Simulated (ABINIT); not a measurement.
# Selenium (P3_121, 3 atoms a cell): Bethe-Salpeter spectra with ABINIT, part 3 of 3

Wanted: excitons and ε₂ of Selenium (P3_121, 3 atoms a cell), with cost.

ABINIT 10.8.3; PBE and many-body steps on it, plane waves. Known limits of the many-body steps: not at the basis limit; no spin-orbit coupling; coarse k mesh; bindings not settled in the k mesh.

So far. Step 11 (Empty states on the mesh, 6×6×4 mesh, 51 bands): On this mesh the gap is 1.294 eV.

**13. Window without empty bands**

Level of this step: Bethe-Salpeter equation on PBE with a scissors shift, plane waves, norm-conserving pseudopotentials (ABINIT).

The input, run.abi:

```
acell 3*1.0 Angstrom
rprim 
  4.366199999998 0.000000000000 0.000000000000
  -2.183099999999 3.781240118002 0.000000000000
  0.000000000000 0.000000000000 4.953600000000
ntypat 1
znucl 34
natom 3
typat 1 1 1
xred 
  0.225400000000 0.000000000000 0.333333333333
  0.000000000000 0.225400000000 0.666666666667
  0.774600000000 0.774600000000 -0.000000000000
pp_dirpath "pseudos"
pseudos "Se.upf"
ecut 48
ngkpt 3 3 2
nshiftk 1
shiftk 0 0 0
kptopt 1
chksymbreak 0
istwfk *1
occopt 1
irdwfk 1
optdriver 99
bs_calctype 1
mbpt_sciss 0.650 eV
bs_loband 34
nband 36
bs_exchange_term 1
bs_coulomb_term 11
bs_coupling 0
bs_algorithm 1
bs_freq_mesh 0 5 0.05 eV
zcut 0.15 eV
ecuteps 4
ecutwfn 24
inclvkb 2
irdscr 1
indata_prefix "in"
outdata_prefix "out"
tmpdata_prefix "tmp"
```

On the command line:

```
$ OMP_NUM_THREADS=1 mpirun -n 4 abinit run.abi > log
```

Numbers of over 12 decimals in the logs are rounded to 6 here.

Log:

```text
.Version 10.8.3 of ABINIT. v10.8.2 released Aug 2026.

 Symmetries : space group P3_1 2 1 (#152); Bravais hP (primitive hexag.)
================================================================================
 Values of the parameters that define the memory need of the present run
     intxc =       0    ionmov =       0      iscf =       7    lmnmax =       6
     lnmax =       6     mgfft =      45  mpssoang =       3    mqgrid =    3001
     natom =       3  nloc_mem =       1    nspden =       1   nspinor =       1
    nsppol =       1      nsym =       6    n1xccc =    2501    ntypat =       1
    occopt =       1   xclevel =       2
-    mband =          36        mffmem =           1         mkmem =           2
       mpw =        3126          nfft =       72000          nkpt =           6
================================================================================
  Rough estimation (10% accuracy) of disk space for files :
================================================================================

--------------------------------------------------------------------------------
------------- Echo of variables that govern the present computation ------------
--------------------------------------------------------------------------------
 -outvars: echo values of preprocessed input variables --------
            acell      1.8897261259E+00  1.8897261259E+00  1.8897261259E+00 Bohr

     bs_algorithm           1
     bs_freq_mesh      0.00000000E+00  1.83746611E-01  1.83746611E-03 Hartree
        bs_loband          34
      chksymbreak           0
             ecut      2.40000000E+01 Hartree
          ecuteps      4.00000000E+00 Hartree
          ecutwfn      2.40000000E+01 Hartree
-          fftalg         312
           irdscr           1
[...]
R(3)=  0.0000000  0.0000000  9.3609473  G(3)=  0.0000000  0.0000000  0.1068268
 Unit cell volume ucvol=  5.5189368E+02 bohr^3
 Angles (23,13,12)=  9.00000000E+01  9.00000000E+01  1.20000000E+02 degrees

--- Pseudopotential description ------------------------------------------------
- Se Generated using ONCVPSP code by D. R. Hamann
- 34.00000  24.00000  171031                  znucl, zion, pspdat
12 -101130 2 -1 1214                          pspcod,pspxc,lmax,lloc,mmax
     nproj     2     2     2
  pspatm : epsatm=   25.39064422
         --- l  ekb(1:nproj) -->
[...]
1   -7.179526   -2.430107
             2  -10.025082   -4.447563
 pspatm: atomic psp has been read  and splines computed

   5.48437915E+03                                ecore*ucvol(ha*bohr**3)
--------------------------------------------------------------------------------

 ==== K-mesh for the wavefunctions ====
 Number of points in the irreducible wedge :     6
 Reduced coordinates and weights :

     1)     0.00000000E+00  0.00000000E+00  0.00000000E+00       0.05556
     2)     3.33333333E-01  0.00000000E+00  0.00000000E+00       0.33333
     3)     3.33333333E-01  3.33333333E-01  0.00000000E+00       0.11111
[...]
Together with  6 symmetry operations and time-reversal symmetry
 yields    18 points in the full Brillouin Zone.

 ==== Q-mesh for the screening function ====
 Number of points in the irreducible wedge :     6
 Reduced coordinates and weights :

[...]
5)     3.33333333E-01  0.00000000E+00  5.00000000E-01       0.33333
     6)     3.33333333E-01  3.33333333E-01  5.00000000E-01       0.11111

 Together with  6 symmetry operations and time-reversal symmetry
 yields    18 points in the full Brillouin Zone.

--- !ERROR
message: |
    BSp%nbnds cannot be smaller than homo
    while BSp%nbnds = 36 and Dtset%nelect =    72.00

--- !ERROR
message: |
    BSp%nbnds cannot be smaller than homo
    while BSp%nbnds = 36 and Dtset%nelect =    72.00

--- from the log ---
BSp%nbnds cannot be smaller than homo
    while BSp%nbnds = 36 and Dtset%nelect =    72.00
```

It took 1.2 s on 4 MPI ranks of Arm Neoverse V2, shared host; peak memory 0.06 GiB.

The run stopped with an error after 1.2 s.

The program's words: BSp%nbnds cannot be smaller than homo while BSp%nbnds = 36 and Dtset%nelect =    72.00

The fault put into this input: window without empty bands.

**14. The runs together**

Times are wall times on 4 MPI ranks of Arm Neoverse V2, shared host, good to a factor of about two.

| run | mesh | transitions | broadening (eV) | direct gap (eV) | lowest state (eV) | binding (eV) | mesh cell's term (eV) | tallest peak (eV) | height | time |
| --- | --- | --- | --- | --- | --- | --- | --- | --- | --- | --- |
| excitons | 3×3×2 | 432 | 0.15 | 1.911 | 1.723 | 0.188 | 0.229 | 3.35 | 30.1 | 7.7 s |
| triplet (no exchange term) | 3×3×2 | 216 | 0.15 | 1.911 | 1.612 | 0.299 | 0.229 | - | - | 3.9 s |
| beyond Tamm-Dancoff | 3×3×2 | 216 | 0.15 | 1.911 | 1.720 | 0.191 | 0.229 | 3.35 | 29.3 | 5.3 s |
| model screening | 3×3×2 | 432 | 0.15 | 1.911 | - | - | 0.229 | 3.40 | 28.7 | 9.1 s |
| denser, shifted k mesh (3×3×4) | 3×3×4 | 864 | 0.15 | 2.217 | - | - | 0.182 | 3.25 | 21.6 | 31 s |
| denser, shifted k mesh (6×6×4) | 6×6×4 | 3456 | 0.15 | 2.087 | - | - | 0.114 | 3.35 | 20.5 | 5.7 min |

**15. Summary of results**

- excitons: lowest state 1.723 eV (not settled in the k mesh)
- triplet (no exchange term): lowest state 1.612 eV (not settled in the k mesh)
- beyond Tamm-Dancoff: lowest state 1.720 eV (not settled in the k mesh)
- model screening: tallest peak 3.4 eV
- denser, shifted k mesh (3×3×4): tallest peak 3.2 eV
- denser, shifted k mesh (6×6×4): tallest peak 3.4 eV

In words: On the 3×3×2 mesh the lowest exciton lies at 1.723 eV, 0.188 eV below the direct gap; one cell of the mesh carries a screened Coulomb term of 0.23 eV by a cubic estimate, rough for this lattice, so this binding is not shown settled. Triplet (no exchange term), against «excitons (3×3×2)»: the lowest state moves by −0.111 eV (keys changed: bs_loband, nband, bs_exchange_term and bs_freq_mesh). Triplets are dark. Beyond Tamm-Dancoff, against «excitons (3×3×2)»: the lowest state stays within 0.01 eV (keys changed: bs_loband, nband, bs_coupling and bs_freq_mesh). Model screening, against «excitons (3×3×2)»: the tallest peak goes from 3.35 eV to 3.40 eV (keys changed: bs_coulomb_term, bs_algorithm, irdscr, mdf_epsinf, irdden, bs_haydock_niter and bs_haydock_tol). Denser, shifted k mesh (3×3×4), against «model screening (3×3×2)»: the tallest peak goes from 3.40 eV to 3.25 eV (keys changed: ngkpt, shiftk, kptopt and ecuteps). Denser, shifted k mesh (6×6×4), against «denser, shifted k mesh (3×3×4)»: the tallest peak goes from 3.25 eV to 3.35 eV (keys changed: ngkpt). For «beyond Tamm-Dancoff» the program prints the energy to 0.01 eV alone, so further digits and smaller shifts mean nothing. A rigid shift treats all transitions alike. In the G0W0 table the openings from the upper filled bands to the empty bands at the same k run from +0.65 to +0.94 eV (median +0.80), where the shift is +0.65 eV, so peaks stand off by such differences. Lines within a few meV of each other can be one level split by numerical noise, or distinct levels. Screening is static and electronic alone, and only transitions inside the band window count. The 3×3×2 mesh is coarse for this cell, which bears on the long-range parts of exchange and screening. The many-body steps are scalar-relativistic: spin-orbit coupling is not in them.

[Paths, hosts, dates, memory and timing lines, banners, echoed tables and standing remarks are left out of the program output.]

[Logs are printed without paths, hosts, clocks, repeated set-up lines and the standing remarks that a program may print on its own settings, such as how far it seeks lower states.]

[Runs of the session that timed out or met a known fault of the program may be left out.]

[Hosts, paths, dates, database ids (printed as entryN), source tags and the programs' standing remarks are cut or masked in the printed files.]

[G0W0 gaps are taken among the corrected bands and points alone; a level outside them can change the order at an edge.]

[Where the unnamed code stands beside ABINIT at settings called matched, ABINIT's density can come from a denser mesh and the files from another edition; pairs whose starting gaps differed by over 0.03 eV were left out, so agreement reads better than it is.]
